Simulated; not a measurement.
# Zn_i (4-fold void) (−1) in a 54-atom cell of ZnS (F-43m)

One charge state (−1) of a self-interstitial in ZnS (F-43m), run in a cell of 54 host atoms with 1 Zn put in.

Method: plane-wave PAW DFT, r2SCAN; relaxation and single points of a defect supercell at fixed charge in a uniform background.

## Step 1: Starting point

The cell holds 55 atoms: 28 Zn and 27 S. Cell: a = 11.435 Å, b = 11.435 Å, c = 11.435 Å, α = 60.0°, β = 60.0°, γ = 60.0°. It derives from ZnS (space group F-43m). Nearest the centre at fractional (0.083, 0.750, 0.750): Zn55 at 0.00 Å, Zn17 at 2.33 Å, Zn13 at 2.33 Å, Zn5 at 2.33 Å, Zn35 at 2.33 Å, S52 at 2.70 Å, S48 at 2.70 Å, S54 at 2.70 Å. The cell carries charge −1.

Known beforehand: the electronic dielectric constant, 6.09, and the static one, 9.21, computed on the host (DFPT, PBEsol, on the r2SCAN cell), and a cell off the functional's own equilibrium shifts the ionic part.

The cell's shortest repeat is 11.4 Å.

Spin is on, and the cell's moment is fixed at 1 μB.

## Step 2: Geometry, r2SCAN

Each atom starts 0.05 Å or so off its site in a random direction: a symmetric start keeps its symmetry, and would miss off-centre moves and Jahn–Teller distortions. Forces are taken at one point at (¼, ¼, ¼). The cell holds 1 electron more than the neutral one, with a uniform background that keeps it neutral on the whole. The electron count is odd, so at least one spin is unpaired; this run locks the moment at 1 μB.

qm1_M1.relax/input.yaml reads:

```yaml
crystal:
  lattice:
    - [0.0, 8.08548368, 8.08548368]
    - [8.08548368, 0.0, 8.08548368]
    - [8.08548368, 8.08548368, 0.0]
  atoms:
    - { symbol: Zn, position: [0.0, 0.0, 0.0] }
    - { symbol: S, position: [0.25, 0.25, 0.25] }
    - { symbol: Zn, position: [0.0, 0.0, 0.33333333] }
    - { symbol: S, position: [0.25, 0.25, 0.58333333] }
    - { symbol: Zn, position: [0.0, 0.0, 0.66666667] }
    - { symbol: S, position: [0.25, 0.25, 0.91666667] }
    - { symbol: Zn, position: [0.0, 0.33333333, 0.0] }
    - { symbol: S, position: [0.25, 0.58333333, 0.25] }
    - { symbol: Zn, position: [0.0, 0.33333333, 0.33333333] }
    - { symbol: S, position: [0.25, 0.58333333, 0.58333333] }
    - { symbol: Zn, position: [0.0, 0.33333333, 0.66666667] }
    - { symbol: S, position: [0.25, 0.58333333, 0.91666667] }
    - { symbol: Zn, position: [0.0, 0.66666667, 0.0] }
    - { symbol: S, position: [0.25, 0.91666667, 0.25] }
    - { symbol: Zn, position: [0.0, 0.66666667, 0.33333333] }
    - { symbol: S, position: [0.25, 0.91666667, 0.58333333] }
    - { symbol: Zn, position: [0.0, 0.66666667, 0.66666667] }
    - { symbol: S, position: [0.25, 0.91666667, 0.91666667] }
    - { symbol: Zn, position: [0.33333333, 0.0, 0.0] }
    - { symbol: S, position: [0.58333333, 0.25, 0.25] }
    - { symbol: Zn, position: [0.33333333, 0.0, 0.33333333] }
    - { symbol: S, position: [0.58333333, 0.25, 0.58333333] }
    - { symbol: Zn, position: [0.33333333, 0.0, 0.66666667] }
    - { symbol: S, position: [0.58333333, 0.25, 0.91666667] }
    - { symbol: Zn, position: [0.33333333, 0.33333333, 0.0] }
    - { symbol: S, position: [0.58333333, 0.58333333, 0.25] }
    - { symbol: Zn, position: [0.33333333, 0.33333333, 0.33333333] }
    - { symbol: S, position: [0.58333333, 0.58333333, 0.58333333] }
    - { symbol: Zn, position: [0.33333333, 0.33333333, 0.66666667] }
    - { symbol: S, position: [0.58333333, 0.58333333, 0.91666667] }
    - { symbol: Zn, position: [0.33333333, 0.66666667, 0.0] }
    - { symbol: S, position: [0.58333333, 0.91666667, 0.25] }
    - { symbol: Zn, position: [0.33333333, 0.66666667, 0.33333333] }
    - { symbol: S, position: [0.58333333, 0.91666667, 0.58333333] }
    - { symbol: Zn, position: [0.33333333, 0.66666667, 0.66666667] }
    - { symbol: S, position: [0.58333333, 0.91666667, 0.91666667] }
    - { symbol: Zn, position: [0.66666667, 0.0, 0.0] }
    - { symbol: S, position: [0.91666667, 0.25, 0.25] }
    - { symbol: Zn, position: [0.66666667, 0.0, 0.33333333] }
    - { symbol: S, position: [0.91666667, 0.25, 0.58333333] }
    - { symbol: Zn, position: [0.66666667, 0.0, 0.66666667] }
    - { symbol: S, position: [0.91666667, 0.25, 0.91666667] }
    - { symbol: Zn, position: [0.66666667, 0.33333333, 0.0] }
    - { symbol: S, position: [0.91666667, 0.58333333, 0.25] }
    - { symbol: Zn, position: [0.66666667, 0.33333333, 0.33333333] }
    - { symbol: S, position: [0.91666667, 0.58333333, 0.58333333] }
    - { symbol: Zn, position: [0.66666667, 0.33333333, 0.66666667] }
    - { symbol: S, position: [0.91666667, 0.58333333, 0.91666667] }
    - { symbol: Zn, position: [0.66666667, 0.66666667, 0.0] }
    - { symbol: S, position: [0.91666667, 0.91666667, 0.25] }
    - { symbol: Zn, position: [0.66666667, 0.66666667, 0.33333333] }
    - { symbol: S, position: [0.91666667, 0.91666667, 0.58333333] }
    - { symbol: Zn, position: [0.66666667, 0.66666667, 0.66666667] }
    - { symbol: S, position: [0.91666667, 0.91666667, 0.91666667] }
    - { symbol: Zn, position: [0.083333, 0.75, 0.75] }
  host:
    repeats: [3, 3, 3]
    atoms:
      - { symbol: Zn, position: [0.0, 0.0, 0.0] }
      - { symbol: S, position: [0.75, 0.75, 0.75] }
total_charge: -1
basis:
  ecutwfc: 500
  xc_grid: 2
hamiltonian:
  xc: r2scan
  pseudopotentials: { kind: paw, paw: { folder: soft_1 } }
kpoints:
  mp_grid: { grid: [1, 1, 1], shift: [0.25, 0.25, 0.25] }
magnetization:
  spin_polarized: true
  initial_magnetization: 1
  spin_locking: { lock_magnetization: hard }
scf:
  occupations: { method: fixed }
  max_iter: 60
output:
  forces: true
  charged_corrections:
    epsilon: 6.09
    static_epsilon: 9.21
    defect_position: [0.083333, 0.75, 0.75]
relax:
  f_tol: 0.02
  max_steps: 80
  random_displacement: { amplitude: 0.05, seed: 4691 }
checkpoint:
  write: "../qm1_M1.relax.run"
  compress: false
  write_wavefunctions: true
  write_every: 100000
```

Launch:

```console
dft run input.yaml --threads 8 --pin off --max-ram 15073MiB --backend cpu --events-out ev --progress --plain --runs-dir out
```

Numbers of over 12 decimals in the logs are rounded to 6 here.

The program printed:

```text
[... repeated set-up lines and file paths are left out, and long positions are rounded to six places ...]
Warning: This run holds its total moment fixed (magnetization.spin_locking.lock_magnetization: hard) and mixes its density by anderson or broyden (scf.mixing.algorithm, typed or taken by auto). [...]
Engine: dft, aarch64-unknown-linux-gnu
Pseudopotentials: kind: paw
Pseudopotential: Zn, paw, valence charge 12, recommended cutoff 500 eV (meta_gga), soft_1/Zn.paw
Pseudopotential: S, paw, valence charge 6, recommended cutoff 500 eV (meta_gga), soft_1/S.paw
Functional definition: r2SCAN
  parameter k0 = 0.174
  parameter k1 = 0.065
  parameter a1 = 4.9479
  exchange = r2scan_x(k0 = k0, k1 = k1, a1 = a1)
  correlation = r2scan_c
Crystal: 55 atoms, lattice volume = 1057.178 Å³
Basis set: ecut = 500 eV, 26813 PW (Γ), exchange–correlation on 180×180×180 points (8 copies of the dense FFT grid, shifted against one another)
Bands: 305, of which v1, the nominal top of the filled ones, is band 250 counted from 1 (249 counted from 0)
Symmetry: 1 space group operations
k-points: 1
Non-local potential: Zn, projectors of the file, l = 0: 2, l = 1: 2, l = 2: 3, l = 3: 1
Non-local potential: S, projectors of the file, l = 0: 2, l = 1: 2, l = 2: 1
PAW form: soft (Blöchl's): semilocal exchange-correlation on the pseudo side does not see the compensation charge
PAW frozen core: Zn, regenerated for the run's functional (the file was generated under x = pbe(κ = 0.804, μ = 0.219515), c = pbe(β = 0.066725))
PAW frozen core: S, regenerated for the run's functional (the file was generated under x = pbe(κ = 0.804, μ = 0.219515), c = pbe(β = 0.066725))
PAW one-centre angular grid: Zn, 590 points (default); XC on 160 Gauss nodes
PAW one-centre angular grid: S, 302 points (default); XC on 160 Gauss nodes
Initial density: superposition of atomic densities (chi_scale 0.1, normalization cell, long waves kept (reshape's long-wave potential 0.14 eV rms))
Starting moments: Σ|m| = 1 μB on 55 of 55 sites
Initial wavefunctions: pseudopotential atomic-orbital guess
Functional: x = r2scan, c = r2scan; τ floored in thin density (d = 2e-4 eV/Å³)
iter 1 solved again at ethr=2.89e-3 eV; its pass at ethr=3.10e-3 eV (dr2=1.44e1 eV) is discarded
SCF iter   1: F=—  HF=-117612.814481 eV  |F-HF|=—  |Δ(HF+E_count)|=         —  Δρ=2.37e-2 (↑2.17e-2 ↓2.37e-2)  dr2=1.44e1  dr2_τ=1.11e-1  dr2_m=1.64e-2  M=1.000 μB ∫|m|=1.000 μB  β_m=1.20  ethr=2.89e-3  ⟨swp⟩=1.0  Hψ=3076  notcnv=0  defer=102
preconditioner: auto → Resta (q_TF=auto, 2.407 Å⁻¹)  ε∞=5.6  [insulator: Δε(μ)=0.187 eV  Ē_g=11.859 eV  n_scr=258 (ndim 8)  ℏωp=25.5 eV  f_vac=0.000  ε∞_Penn≈5.6]
spin=Collinear: Resta preconditioning applied to the charge; magnetization (m = ρ↑ − ρ↓) channel mixes plain (no charge-response kernel on spin).
SCF iter   2: F=—  HF=-117612.291211 eV  |F-HF|=—  |Δ(HF+E_count)|=   5.23e-1  Δρ=1.40e-2 (↑1.40e-2 ↓1.39e-2)  dr2=6.19e0  dr2_τ=1.02e-2  dr2_m=6.80e-4  M=1.000 μB ∫|m|=1.035 μB  β_m=1.20  ethr=2.88e-3  ⟨swp⟩=4.0  Hψ=918  notcnv=0  defer=105  κ⁻¹=1.0e0(r=1)
SCF iter   3: F=—  HF=-117612.221502 eV  |F-HF|=—  |Δ(HF+E_count)|=   6.97e-2  Δρ=5.33e-3 (↑5.29e-3 ↓5.33e-3)  dr2=1.02e0  dr2_τ=2.77e-3  dr2_m=1.76e-3  M=1.000 μB ∫|m|=1.079 μB  β_m=1.20  ethr=1.24e-3  ⟨swp⟩=3.5  Hψ=1159  notcnv=0  defer=106  κ⁻¹=4.7e-2(r=2)
SCF iter   4: F=—  HF=-117612.238249 eV  |F-HF|=—  |Δ(HF+E_count)|=   1.67e-2  Δρ=1.97e-3 (↑1.86e-3 ↓1.97e-3)  dr2=1.27e-1  dr2_τ=5.81e-4  dr2_m=1.67e-3  M=1.000 μB ∫|m|=1.083 μB  β_m=1.20  ethr=2.05e-4  ⟨swp⟩=3.5  Hψ=986  notcnv=0  defer=107  κ⁻¹=8.8e-3(r=3)
SCF iter   5: F=—  HF=-117612.265692 eV  |F-HF|=—  |Δ(HF+E_count)|=   2.74e-2  Δρ=1.15e-3 (↑1.15e-3 ↓1.11e-3)  dr2=4.64e-2  dr2_τ=1.69e-4  dr2_m=4.20e-4  M=1.000 μB ∫|m|=1.082 μB  β_m=1.20  ethr=2.54e-5  ⟨swp⟩=2.0  Hψ=515  notcnv=0  defer=107  κ⁻¹=3.3e-3(r=4)
SCF iter   6: F=—  HF=-117612.274709 eV  |F-HF|=—  |Δ(HF+E_count)|=   9.02e-3  Δρ=4.14e-4 (↑3.79e-4 ↓4.14e-4)  dr2=5.06e-3  dr2_τ=2.72e-5  dr2_m=5.90e-5  M=1.000 μB ∫|m|=1.083 μB  β_m=1.20  ethr=9.30e-6  ⟨swp⟩=3.5  Hψ=961  notcnv=0  defer=107  κ⁻¹=6.0e-4(r=5)
SCF iter   7: F=—  HF=-117612.275472 eV  |F-HF|=—  |Δ(HF+E_count)|=   7.63e-4  Δρ=3.22e-4 (↑3.20e-4 ↓3.22e-4)  dr2=2.90e-3  dr2_τ=1.23e-5  dr2_m=1.43e-6  M=1.000 μB ∫|m|=1.082 μB  β_m=1.20  ethr=1.01e-6  ⟨swp⟩=1.0  Hψ=610  notcnv=0  defer=107  κ⁻¹=5.7e-5(r=6)
SCF iter   8: F=—  HF=-117612.276250 eV  |F-HF|=—  |Δ(HF+E_count)|=   7.78e-4  Δρ=8.78e-5 (↑7.41e-5 ↓8.78e-5)  dr2=1.96e-4  dr2_τ=1.01e-6  dr2_m=3.18e-6  M=1.000 μB ∫|m|=1.081 μB  β_m=1.20  ethr=5.81e-7  ⟨swp⟩=2.0  Hψ=980  notcnv=0  defer=107  κ⁻¹=5.7e-6(r=7)
SCF iter   9: F=—  HF=-117612.276338 eV  |F-HF|=—  |Δ(HF+E_count)|=   8.72e-5  Δρ=7.86e-5 (↑7.86e-5 ↓7.45e-5)  dr2=1.47e-4  dr2_τ=5.23e-7  dr2_m=2.00e-7  M=1.000 μB ∫|m|=1.082 μB  β_m=1.20  ethr=3.93e-8  ⟨swp⟩=2.0  Hψ=953  notcnv=0  defer=107  κ⁻¹=2.8e-6(r=8)
SCF iter  10: F=—  HF=-117612.276367 eV  |F-HF|=—  |Δ(HF+E_count)|=   2.96e-5  Δρ=2.68e-5 (↑2.33e-5 ↓2.68e-5)  dr2=2.11e-5  dr2_τ=9.48e-8  dr2_m=2.11e-7  M=1.000 μB ∫|m|=1.082 μB  β_m=1.20  ethr=2.94e-8  ⟨swp⟩=2.0  Hψ=953  notcnv=0  defer=107  κ⁻¹=1.5e-6(r=8)
SCF iter  11: F=-117612.276350 eV  HF=-117612.276351 eV  |F-HF|=1.46e-6  |Δ(HF+E_count)|=   1.58e-5  Δρ=1.11e-5 (↑1.10e-5 ↓1.11e-5)  dr2=3.57e-6  dr2_τ=1.94e-8  dr2_m=9.64e-9  M=1.000 μB ∫|m|=1.082 μB  ethr=2.00e-9  ⟨swp⟩=4.0  Hψ=2061  notcnv=0
SCF 1 converged in 11 iterations: F = -117612.276350 eV  dr2 = 3.57e-6
  greatest PAW one-centre occupation: 0.986 electrons in one spin orbital (limit 2), on the Zn atom at site 54 (counted from 0), in its partial waves of l = 2
relax step   1: F+E_penalty+E_count = -117612.27634978 eV  Δ(F+E_penalty+E_count) = +0.000e0 eV  max|allowed force component| = 1.429e0 eV/Å  Δτ_max = 0.0000 Å  (11 SCF iters, dr2 threshold 1.00e-5 eV, accepted)
[... the SCF cycles and remarks between the steps are left out from here to the last step ...]
relax step   2: F+E_penalty+E_count = -117613.14349877 eV  Δ(F+E_penalty+E_count) = -8.671e-1 eV  max|allowed force component| = 7.382e-1 eV/Å  Δτ_max = 0.0849 Å  (7 SCF iters, dr2 threshold 1.00e-4 eV, accepted)
relax step   3: F+E_penalty+E_count = -117613.45014577 eV  Δ(F+E_penalty+E_count) = -3.066e-1 eV  max|allowed force component| = 1.026e-1 eV/Å  Δτ_max = 0.1702 Å  (9 SCF iters, dr2 threshold 3.41e-5 eV, accepted)
relax step   4: F+E_penalty+E_count = -117613.46203853 eV  Δ(F+E_penalty+E_count) = -1.189e-2 eV  max|allowed force component| = 8.880e-2 eV/Å  Δτ_max = 0.1073 Å  (11 SCF iters, dr2 threshold 6.58e-7 eV, accepted)
[...]
SCF iter   2: F=—  HF=-117613.471048 eV  |F-HF|=—  |Δ(HF+E_count)|=   1.61e-3  Δρ=9.58e-5 (↑9.58e-5 ↓9.41e-5)  dr2=2.35e-4  dr2_τ=1.03e-6  dr2_m=1.00e-7  M=1.000 μB ∫|m|=1.085 μB  β_m=1.20  ethr=1.43e-7  ⟨swp⟩=2.0  Hψ=1172  notcnv=0  defer=106  κ⁻¹=1.0e0(r=1)
SCF iter   3: F=—  HF=-117613.471062 eV  |F-HF|=—  |Δ(HF+E_count)|=   1.35e-5  Δρ=6.47e-5 (↑6.37e-5 ↓6.47e-5)  dr2=1.04e-4  dr2_τ=3.46e-7  dr2_m=2.18e-8  M=1.000 μB ∫|m|=1.084 μB  β_m=1.20  ethr=4.70e-8  ⟨swp⟩=2.0  Hψ=511  notcnv=0  defer=104  κ⁻¹=3.6e-2(r=2)
SCF iter   4: F=—  HF=-117613.471082 eV  |F-HF|=—  |Δ(HF+E_count)|=   2.05e-5  Δρ=1.42e-5 (↑1.42e-5 ↓1.40e-5)  dr2=9.16e-6  dr2_τ=2.37e-8  dr2_m=3.37e-8  M=1.000 μB ∫|m|=1.084 μB  β_m=1.20  ethr=2.09e-8  ⟨swp⟩=2.0  Hψ=959  notcnv=0  defer=102  κ⁻¹=1.2e-3(r=3)
SCF iter   5: F=—  HF=-117613.471738 eV  |F-HF|=—  |Δ(HF+E_count)|=   6.56e-4  Δρ=8.17e-6 (↑8.15e-6 ↓8.17e-6)  dr2=3.15e-6  dr2_τ=7.45e-9  dr2_m=2.53e-8  M=1.000 μB ∫|m|=1.084 μB  β_m=1.20  ethr=1.83e-9  ⟨swp⟩=2.0  Hψ=813  notcnv=0  defer=102  κ⁻¹=9.3e-4(r=4)
SCF iter   6: F=—  HF=-117613.471739 eV  |F-HF|=—  |Δ(HF+E_count)|=   7.42e-7  Δρ=3.33e-6 (↑3.06e-6 ↓3.33e-6)  dr2=4.24e-7  dr2_τ=1.77e-9  dr2_m=5.44e-9  M=1.000 μB ∫|m|=1.084 μB  β_m=1.20  ethr=6.31e-10  ⟨swp⟩=2.5  Hψ=993  notcnv=0  defer=102  κ⁻¹=2.1e-4(r=5)
SCF iter   7: F=—  HF=-117613.471739 eV  |F-HF|=—  |Δ(HF+E_count)|=   4.04e-8  Δρ=2.14e-6 (↑2.14e-6 ↓2.06e-6)  dr2=1.55e-7  dr2_τ=5.72e-10  dr2_m=8.39e-10  M=1.000 μB ∫|m|=1.084 μB  β_m=1.20  ethr=2.00e-11  ⟨swp⟩=4.0  Hψ=2083  notcnv=0  κ⁻¹=7.2e-5(r=6)
SCF iter   8: F=-117613.471739 eV  HF=-117613.471739 eV  |F-HF|=7.10e-9  |Δ(HF+E_count)|=   4.23e-8  Δρ=6.37e-7 (↑6.37e-7 ↓6.26e-7)  dr2=1.70e-8  dr2_τ=8.71e-11  dr2_m=2.57e-10  M=1.000 μB ∫|m|=1.084 μB  ethr=2.00e-11  ⟨swp⟩=4.0  Hψ=2061  notcnv=0
SCF 7 converged in 8 iterations: F = -117613.471739 eV  dr2 = 1.70e-8
relax step   7: F+E_penalty+E_count = -117613.47173864 eV  Δ(F+E_penalty+E_count) = -2.788e-4 eV  max|allowed force component| = 4.730e-3 eV/Å  Δτ_max = 0.0056 Å  (8 SCF iters, accepted)
NSCF: frozen V_eff on 1 k-points
the band table was solved once a step of the walk had ended and its energy, with any forces and stress, was formed, with the checks that follow a solve (2640 applications of the Hamiltonian). They found nothing against the state; [...]
iter 1 solved again at ethr=3.42e-12 eV; its pass at ethr=3.10e-3 eV (dr2=1.70e-8 eV) is discarded
SCF iter   1: F=—  HF=-117613.471739 eV  |F-HF|=—  |Δ(HF+E_count)|=         —  Δρ=6.36e-7 (↑6.36e-7 ↓6.26e-7)  dr2=1.70e-8  dr2_τ=8.70e-11  dr2_m=2.56e-10  M=1.000 μB ∫|m|=1.084 μB  β_m=1.20  ethr=3.42e-12  ⟨swp⟩=2.0  Hψ=2191  notcnv=0
SCF iter   2: F=-117613.471739 eV  HF=-117613.471739 eV  |F-HF|=6.04e-9  |Δ(HF+E_count)|=   3.61e-9  Δρ=4.97e-7 (↑4.97e-7 ↓4.94e-7)  dr2=1.11e-8  dr2_τ=3.34e-11  dr2_m=1.92e-11  M=1.000 μB ∫|m|=1.084 μB  ethr=3.41e-12  ⟨swp⟩=3.0  Hψ=1119  notcnv=0
SCF 8 converged in 2 iterations: F = -117613.471739 eV  dr2 = 1.11e-8
NSCF: frozen V_eff on 1 k-points
the band table was solved once a step of the walk had ended and its energy, with any forces and stress, was formed, with the checks that follow a solve (1835 applications of the Hamiltonian). They found nothing against the state; [...]
SCF converged after 2 iterations
Stability not checked: this state was not tested for a lower state beside it, because the mixer in use, unlike msr1, does not test its closes by its own steps (another_mixer; see scf.mixing.algorithm and scf.lower_state_search)
Magnetization: 1.0000 μB (250.0000 up, 249.0000 down)
Absolute magnetization: 1.1016 μB (∫|ρ↑−ρ↓|, with the PAW one-centre terms)
Spin contamination: 0.0009 ħ² per cell (⟨S²⟩ above its minimum at these occupations)
Per-site moments (μB) at R_I (Å): [(0.00425336, 0.953369), (0.012503, 0.958750), (0.0028573, 0.944793), [... 52 left out ...]
Free energy (F): -117613.471739 eV
Harris-Foulkes:  -117613.471739 eV  (|F-HF|=6.04e-9)
Internal energy: -117613.471739 eV  (E = F + TS)
E sigma→0 (E₀):  -117613.471739 eV
Fermi energy:    8.979036 (↑ 8.979036, ↓ 7.738682) eV
--- Per-component energies (eV) ---
  E_band       = 71.960008
  E_kinetic    = 6982.759913
  E_local      = -63470.268628  (includes V_loc(G=0)·N_el)
  E_nonlocal   = 24069.522964
  E_hartree    = 24327.685167
  E_xc         = -4242.266786
  E_vxc        = -3867.221305  (∫ρ·V_xc dr)
  E_paw        = -70315.309379  (= ΣΔE_a)
  E_vpaw       = -12486.532600  (= ΣTr[D̂ρ^β])
  E_aug_tail   = 0.001986  (compensation charges beyond the density's cutoff)
  E_vtau       = 188.327697  (kinetic-family band-sum trace: ∫τ·v_τ [+ j·A + Jᵃ·Aᵃ] dr)
  E_ewald      = -34957.520002
  E_core_change = -8.076974  (= ΣΔE_core)
  E_smearing   = -0.000000  (= −TS)
  E_closure    = -0.000000  (closes the sum)
  E_deformation_potential = -12.137880  (in the stress; not in F)
  Σ components = -117613.471739   (vs F -117613.471739, Δ=0.00e0)
--- Forces (eV/Å), atoms counted from 1 ---
  atom   1  Zn     0.00237953    -0.00107836     0.00120927
  atom   2  S     -0.00100756     0.00072825    -0.00034375
  [... 2 atoms left out ...]
  atom   5  Zn     0.00006482     0.00142817     0.00011624
  [... 4 atoms left out ...]
  atom  10  S     -0.00084705    -0.00108503    -0.00054421
  [... 2 atoms left out ...]
  atom  13  Zn    -0.00177701    -0.00106773     0.00036465
  [... 2 atoms left out ...]
  atom  16  S     -0.00248623    -0.00088726     0.00229613
  atom  17  Zn     0.00323427     0.00436714     0.00227949
  [... 17 atoms left out ...]
  atom  35  Zn     0.00079254    -0.00043961    -0.00139991
  [... 12 atoms left out ...]
  atom  48  S      0.00015266    -0.00199175    -0.00044810
  [... 3 atoms left out ...]
  atom  52  S     -0.00199062    -0.00366653    -0.00263514
  [... 1 atom left out ...]
  atom  54  S      0.00293104    -0.00088858    -0.00256852
  atom  55  Zn    -0.00055375     0.00210587    -0.00019859
  max |Σ_I F_I| component: 7.55e-4 eV/Å
--- Charged-cell corrections in eV (Makov–Payne, q = -1.000 e, ε = 9.210) ---
  F (periodic)     = -117613.471739  (uncorrected; the corrections below are reported, never added to it)
  E_corr1          = +0.221642  (monopole, q²α_M/2εL)
  F Makov-Payne    = -117613.250096  (F + E_corr1; no measured alignment; for a localised charge, not one spread in a band: unchecked)
  no potential alignment in this run, which stands beside a crystal: run the host's input off dft write-host-input, and read the two finished runs by dft place-levels (neither reads a slab, a wire or a sheet, whose cell leaves a vacuum)
--- Band table (eV) ---
  k-point 0 ↑: bands = ["-7.9254", "-7.5325", "-7.3284", "-7.3279", [... 297 left out ...] "12.9628", "13.0622", "13.0634", "13.1715"]
  k-point 0 ↓: bands = ["-7.9048", "-7.5120", "-7.3084", "-7.3080", [... 297 left out ...] "12.9952", "13.0922", "13.0934", "13.2039"]
--- Relaxed structure (7 steps of the walk, 7 accepted, 0 SCFs on fresh bases) ---
  F+E_penalty+E_count = -117613.47173864 eV   max|allowed force component| = 4.730e-3 eV/Å
  atoms:
    - { symbol: Zn, position: [-0.001760, -0.000849, -0.000353] }
    - { symbol: S, position: [0.249768, 0.249038, 0.249530] }
    [... 2 atoms left out ...]
    - { symbol: Zn, position: [-0.011675, 0.020496, 0.655264] }
    [... 4 atoms left out ...]
    - { symbol: S, position: [0.267330, 0.571998, 0.572578] }
    [... 2 atoms left out ...]
    - { symbol: Zn, position: [-0.011459, 0.654921, 0.020473] }
    [... 2 atoms left out ...]
    - { symbol: S, position: [0.252706, 0.919763, 0.577105] }
    - { symbol: Zn, position: [0.006208, 0.672570, 0.673137] }
    [... 17 atoms left out ...]
    - { symbol: Zn, position: [0.352781, 0.655207, 0.655766] }
    [... 12 atoms left out ...]
    - { symbol: S, position: [0.905546, 0.572000, 0.934501] }
    [... 3 atoms left out ...]
    - { symbol: S, position: [0.905533, 0.934093, 0.572589] }
    [... 1 atom left out ...]
    - { symbol: S, position: [0.910056, 0.919624, 0.919883] }
    - { symbol: Zn, position: [0.090406, 0.758144, 0.758091] }
```

It took 3.4 min on 8 threads of Arm Neoverse V2, shared host; peak memory 5.1 GiB; 27 min of CPU time.

Step by step:

| step | energy less that of the first step (eV) | largest force component (eV/Å) |
| --- | --- | --- |
| 1 | 0.0000 | 1.4286 |
| 2 | -0.8671 | 0.7382 |
| 3 | -1.1738 | 0.1026 |
| 4 | -1.1857 | 0.0888 |
| 5 | -1.1917 | 0.0537 |
| 6 | -1.1951 | 0.0224 |
| 7 | -1.1954 | 0.0047 |

The atoms that moved most (Å, from the sites as typed, ahead of the random displacement, the mean shift of all atoms taken out):

| atom | dx | dy | dz | length |
| --- | --- | --- | --- | --- |
| Zn55 | 0.131 | 0.122 | 0.127 | 0.219 |
| Zn5 | 0.073 | -0.187 | 0.075 | 0.214 |
| Zn13 | 0.070 | 0.073 | -0.184 | 0.210 |
| Zn35 | -0.181 | 0.069 | 0.068 | 0.206 |
| S10 | -0.179 | 0.053 | 0.052 | 0.194 |
| S48 | 0.052 | 0.054 | -0.178 | 0.193 |
| S52 | 0.053 | -0.177 | 0.054 | 0.193 |
| Zn17 | 0.099 | 0.102 | 0.101 | 0.175 |

The largest force component ends at 0.0047 eV/Å, within the tolerance of 0.02 eV/Å. The energy fell by 1.20 eV, counted from the randomly displaced start.

Neighbours of Zn55 at the end:

| atom | distance (Å) |
| --- | --- |
| Zn17 | 2.378 |
| Zn5 | 2.467 |
| Zn13 | 2.468 |
| Zn35 | 2.468 |
| S54 | 2.623 |
| S16 | 2.628 |
| S12 | 2.632 |
| S52 | 2.997 |
| S48 | 3.002 |
| S10 | 3.007 |

(Part 1 of 2 ends here.)

[Logs are printed without paths, hosts, clocks, repeated set-up lines and the standing remarks that a program may print on its own settings, such as how far it seeks lower states.]

[Hosts, paths, dates, database ids (printed as entryN), source tags and the programs' standing remarks are cut or masked in the printed files.]

[A defect's name tells the site on which it was built; relaxed atoms can leave that site.]

[For some hosts the program warned that the k-mesh of the response run may be too coarse for force constants and the static dielectric constant; such warnings are not shown here.]
